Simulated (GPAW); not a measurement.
## Energy-loss spectra of TlBr at finite momentum

What would EELS show for TlBr at finite q?

Calculated with GPAW 26.7.0; DFT, LDA, plane-wave PAW (GPAW data sets), scalar-relativistic, RPA, finite momentum transfer.

### Step 1. The starting structure

The structure is cubic, space group Pm-3m (No. 221). The conventional cell has a = 3.980 Å, b = 3.980 Å, c = 3.980 Å, α = 90.00°, β = 90.00°, γ = 90.00°. Nearest to Tl lie 8 Br at 3.45 Å. Nearest to Br lie 8 Tl at 3.45 Å. Farther neighbours and most contacts between anions are not listed.

Structure file:

```
Tl Br
1.0
     3.98000    0.00000    0.00000
     0.00000    3.98000    0.00000
     0.00000    0.00000    3.98000
Tl Br
1 1
Cartesian
  0.0000 0.0000 0.0000
  1.9900 1.9900 1.9900
```

### Step 2. Bands for the response

The response needs many more empty bands than the density does.

This step: DFT, LDA, plane-wave PAW (GPAW data sets), scalar-relativistic, bands at fixed density (GPAW 26.7.0).

Input file nscf.py:

```python
from ase.dft.bandgap import bandgap
from gpaw import GPAW, FermiDirac

calc = GPAW('gs.gpw').fixed_density(kpts={'size': (8, 8, 8), 'gamma': True}, nbands=48, convergence={'bands': 42},
                                    occupations=FermiDirac(0.001), txt='nscf.txt')
print('gap (eV)', bandgap(calc, output=None)[0])
print('direct gap (eV)', bandgap(calc, direct=True, output=None)[0])
print('top band over the Fermi level (eV)', min(calc.get_eigenvalues(kpt=k)[41] for k in range(len(calc.get_ibz_k_points()))) - calc.get_fermi_level())
calc.write('full.gpw', mode='all')
```

On the command line:

```sh
OMP_NUM_THREADS=1 python nscf.py
```

Numbers of over 12 decimals in the logs are rounded to 6 here.

The log of the run:

```text
Diagonalizing LCAO Hamiltonian
Converting LCAO to pw mode
convergence criteria:
- Maximum integral of absolute [eigenst]ate change: 4e-08 eV^2 / valence electron
maximum number of iterations: 150

SCF iterations
|iter     |      energy | eigst |  dens |
|iter:   1||             | +3.64 |       |
|iter:   2||             | +2.28 |       |
|iter:   3||             | +1.33 |       |
[...]
|iter:  12||             | -6.29 |       |
|iter:  13||             | -6.95 |       |
|iter:  14||             | -7.45c|       |
SCF steps: 14
  __  _  _
 | _ |_)|_||  |
 |__||  | ||/\| - 26.7.0

Versions:
  Python: 3.12.14
  ASE:    3.29.0
  Numpy:  2.5.5
  Scipy:  1.18.1
  Libxc:  7.0.0

Input parameters:
  mode=PW(ecut=450.000000),
  convergence={'bands': 42},
  gpts=array([20, 20, 20]),
  kpts=MonkhorstPack(size=(8, 8, 8), gamma=True),
  maxiter=150,
  nbands=48,
  occupations=Occupations(name='fermi-dirac', width=0.001, fixmagmom=False),
  parallel={},
  xc=XC(name='LDA')

--- standard output ---
gap (eV) 1.627456
direct gap (eV) 1.627456
top band over the Fermi level (eV) 30.934932
```

Run time: 36 s. Hardware: 1 thread of Intel Xeon Platinum 8259CL at 2.50GHz (Skylake/Cascade Lake), shared host; peak memory 0.19 GiB.

Numbers from this step:

| Property | Result |
| --- | --- |
| gap on the k-mesh | 1.627 eV |
| direct gap on the mesh | 1.627 eV |

### Step 3. Loss at finite momentum

At finite momentum transfer the loss function −Im 1/ε shows plasmons and single-particle transitions.

This step: DFT, LDA, plane-wave PAW (GPAW data sets), scalar-relativistic, RPA, finite momentum transfer (GPAW 26.7.0).

Input file eels.py:

```python
import numpy as np
from gpaw.response.df import DielectricFunction

df = DielectricFunction('full.gpw', frequencies={'type': 'nonlinear', 'domega0': 0.03, 'omega2': 8},
                        ecut=80,
                        eta=0.1,
                        nbands=42,
                        txt='df.txt')
for i, q_c in enumerate([[0.1250000000, 0.1250000000, 0.1250000000], [0.3750000000, 0.3750000000, 0.3750000000], [0.5000000000, 0.5000000000, 0.5000000000], [0.7500000000, 0.7500000000, 0.7500000000], [1.0000000000, 1.0000000000, 1.0000000000]]):
    df.get_eels_spectrum(xc='RPA', q_c=np.array(q_c), filename=f'eels_{i}.csv')
```

On the command line:

```sh
OMP_NUM_THREADS=1 python eels.py
```

The log of the run:

```text
Using integrator: PointIntegrator
NonLinearFrequencyDescriptor(from 0.000 to 49.845 eV, 465 points)
Nonperiodic BCs:  [False False False]
Using integrator: PointIntegrator
NonLinearFrequencyDescriptor(from 0.000 to 49.845 eV, 465 points)
Nonperiodic BCs:  [False False False]

Calculating chi0 body with:
    Ground state adapter containing:
    Number of spins: 1
    Number of kpoints: 512
    Number of irreducible kpoints: 35
    Number of completely occupied states: 10
    Number of partially occupied states: 10

    Linear response parametrization:
    q_c: [0.125, 0.125, 0.125]
    Number of frequency points: 465
    Planewave cutoff: 80.0
    Number of bands: 42
    Number of planewaves: 99
    Broadening (eta): 0.1

Integrating chi0 body.

Symmetries of q_c:
    Direct symmetries (Uq -> q): 6
    Indirect symmetries (TUq -> q): 0
In total 6 allowed symmetries.

120 groups of equivalent kpoints. 76.5625% reduction.

Integral kind: spectral function
```

It took 30 s on 1 thread; peak memory 0.46 GiB.

This step gave:

- centre of weight of the strongest loss peak in the window: 17.27 eV

The loss function −Im 1/ε(q,E) has structure finer than the step of the table below, so its rows give means over 1 eV, whole bins alone (the curve runs from 0 to 29.9 eV). Peaks (eV: height): q = 0.34 Å⁻¹ 8.2: 0.817, 17.3: 1.87; q = 1.03 Å⁻¹ 8.8: 0.392, 11.6: 0.402, 19.2: 1.27; q = 1.37 Å⁻¹ 20.3: 0.679, 21.2: 0.726, 23.4: 0.763, 26.6: 0.705; q = 2.05 Å⁻¹ 16.2: 0.301, 20.6: 0.302, 24.8: 0.408, 27.1: 0.404.

The momentum lies along (0.58, 0.58, 0.58). The loss function −Im 1/ε(q,E) by energy loss; means over each step:

| energy loss (eV) | q = 0.34 Å⁻¹ | q = 1.03 Å⁻¹ | q = 1.37 Å⁻¹ | q = 2.05 Å⁻¹ |
| --- | --- | --- | --- | --- |
| 1 | 0.00127 | 8.5e-4 | 7.2e-4 | 3.5e-4 |
| 2 | 0.00363 | 0.00213 | 0.00180 | 0.00150 |
| 3 | 0.0231 | 0.0106 | 0.00979 | 0.00721 |
| 4 | 0.0660 | 0.0523 | 0.0578 | 0.0185 |
| 5 | 0.119 | 0.114 | 0.0884 | 0.0309 |
| 6 | 0.166 | 0.137 | 0.124 | 0.0433 |
| 7 | 0.245 | 0.162 | 0.127 | 0.0613 |
| 8 | 0.567 | 0.258 | 0.206 | 0.0953 |
| 9 | 0.419 | 0.321 | 0.235 | 0.135 |
| 10 | 0.566 | 0.271 | 0.234 | 0.108 |
| 11 | 0.594 | 0.334 | 0.288 | 0.108 |
| 12 | 0.625 | 0.294 | 0.233 | 0.106 |
| 13 | 0.616 | 0.301 | 0.238 | 0.142 |
| 14 | 0.773 | 0.371 | 0.328 | 0.190 |
| 15 | 0.796 | 0.376 | 0.298 | 0.180 |
| 16 | 0.748 | 0.430 | 0.370 | 0.248 |
| 17 | 1.51 | 0.618 | 0.436 | 0.258 |
| 18 | 1.07 | 0.763 | 0.420 | 0.255 |
| 19 | 0.926 | 1.04 | 0.490 | 0.241 |
| 20 | 0.777 | 0.953 | 0.613 | 0.259 |
| 21 | 0.679 | 0.870 | 0.654 | 0.264 |
| 22 | 0.576 | 0.776 | 0.652 | 0.332 |
| 23 | 0.554 | 0.736 | 0.735 | 0.341 |
| 24 | 0.598 | 0.654 | 0.672 | 0.365 |
| 25 | 0.654 | 0.624 | 0.652 | 0.364 |
| 26 | 0.563 | 0.577 | 0.652 | 0.348 |
| 27 | 0.557 | 0.574 | 0.684 | 0.391 |
| 28 | 0.427 | 0.454 | 0.594 | 0.338 |
| 29 | 0.401 | 0.465 | 0.522 | 0.370 |

### Step 4. Loss with ALDA

The adiabatic LDA kernel adds short-range exchange and correlation to the response; in crystals it binds no excitons.

This step: DFT, LDA, plane-wave PAW (GPAW data sets), scalar-relativistic, linear-response TDDFT with the ALDA kernel, finite momentum transfer (GPAW 26.7.0).

Input file eels.py:

```python
import numpy as np
from gpaw.response.df import DielectricFunction

df = DielectricFunction('full.gpw', frequencies={'type': 'nonlinear', 'domega0': 0.03, 'omega2': 8},
                        ecut=80,
                        eta=0.1,
                        nbands=42,
                        txt='df.txt')
for i, q_c in enumerate([[0.0000000000, 0.0000000000, 0.2500000000], [0.0000000000, 0.0000000000, 0.5000000000]]):
    df.get_eels_spectrum(xc='ALDA', q_c=np.array(q_c), filename=f'eels_{i}.csv')
```

On the command line:

```sh
OMP_NUM_THREADS=1 python eels.py
```

The log of the run:

```text
Using integrator: PointIntegrator
NonLinearFrequencyDescriptor(from 0.000 to 49.845 eV, 465 points)
Nonperiodic BCs:  [False False False]
Using integrator: PointIntegrator
NonLinearFrequencyDescriptor(from 0.000 to 49.845 eV, 465 points)
Nonperiodic BCs:  [False False False]

Calculating chi0 body with:
    Ground state adapter containing:
    Number of spins: 1
    Number of kpoints: 512
    Number of irreducible kpoints: 35
    Number of completely occupied states: 10
    Number of partially occupied states: 10

    Linear response parametrization:
    q_c: [0.0, 0.0, 0.25]
    Number of frequency points: 465
    Planewave cutoff: 80.0
    Number of bands: 42
    Number of planewaves: 98
    Broadening (eta): 0.1

Integrating chi0 body.

Symmetries of q_c:
    Direct symmetries (Uq -> q): 8
    Indirect symmetries (TUq -> q): 0
In total 8 allowed symmetries.

120 groups of equivalent kpoints. 76.5625% reduction.

Integral kind: spectral function
```

Elapsed: 27 s, on 1 thread; peak memory 1.3 GiB.

Read-outs, printed or worked out from the files:

| Property | Result |
| --- | --- |
| centre of weight of the strongest loss peak in the window | 17.11 eV |

The loss function −Im 1/ε(q,E) has structure finer than the step of the table below, so its rows give means over 1 eV, whole bins alone (the curve runs from 0 to 29.9 eV). Peaks (eV: height): q = 0.39 Å⁻¹ 8.1: 0.802, 11.6: 0.796, 17.0: 2.03; q = 0.79 Å⁻¹ 9.1: 0.716, 11.1: 0.486, 17.1: 1.47, 21.8: 1.10.

The momentum lies along (0.00, 0.00, 1.00). The loss function −Im 1/ε(q,E) by energy loss; means over each step:

| energy loss (eV) | q = 0.39 Å⁻¹ | q = 0.79 Å⁻¹ |
| --- | --- | --- |
| 1 | 0.00133 | 0.00109 |
| 2 | 0.00404 | 0.00258 |
| 3 | 0.0243 | 0.00953 |
| 4 | 0.0537 | 0.0507 |
| 5 | 0.125 | 0.101 |
| 6 | 0.222 | 0.230 |
| 7 | 0.260 | 0.330 |
| 8 | 0.568 | 0.425 |
| 9 | 0.528 | 0.580 |
| 10 | 0.452 | 0.303 |
| 11 | 0.547 | 0.440 |
| 12 | 0.638 | 0.345 |
| 13 | 0.573 | 0.450 |
| 14 | 0.733 | 0.591 |
| 15 | 0.817 | 0.663 |
| 16 | 0.888 | 0.734 |
| 17 | 1.64 | 1.22 |
| 18 | 1.09 | 1.08 |
| 19 | 0.956 | 0.881 |
| 20 | 0.761 | 0.743 |
| 21 | 0.769 | 0.912 |
| 22 | 0.745 | 1.02 |
| 23 | 0.672 | 0.829 |
| 24 | 0.746 | 0.798 |
| 25 | 0.675 | 0.713 |
| 26 | 0.602 | 0.604 |
| 27 | 0.560 | 0.630 |
| 28 | 0.438 | 0.474 |
| 29 | 0.412 | 0.413 |

### Step 5. What came out

```json
{"centre of weight of the strongest loss peak in the window (loss at finite momentum, q = 0.34 per Å)": "17.3 eV", "centre of weight of the strongest loss peak in the window (loss with ALDA, q = 0.40 per Å)": "17.1 eV"}
```

What this shows: At q = 0.34 Å⁻¹ the loss function has distinct maxima near 8.2 eV, 14.2 eV, 17.2 eV and 25.0 eV. Heights and fine structure depend on the k-mesh and the broadening typed. Spin-orbit coupling is left out although heavy atoms are present. The window ends at 30 eV, and stronger loss can lie above it. Excitons are missing, and the LDA gap sets the onset of loss too low as a rule.

[Machine, clock and banner lines and Python warnings are left out of the logs.]

[Logs are printed without paths, hosts, clocks, repeated set-up lines and the standing remarks that a program may print on its own settings, such as how far it seeks lower states.]

[Hosts, paths, dates, database ids (printed as entryN), source tags and the programs' standing remarks are cut or masked in the printed files.]
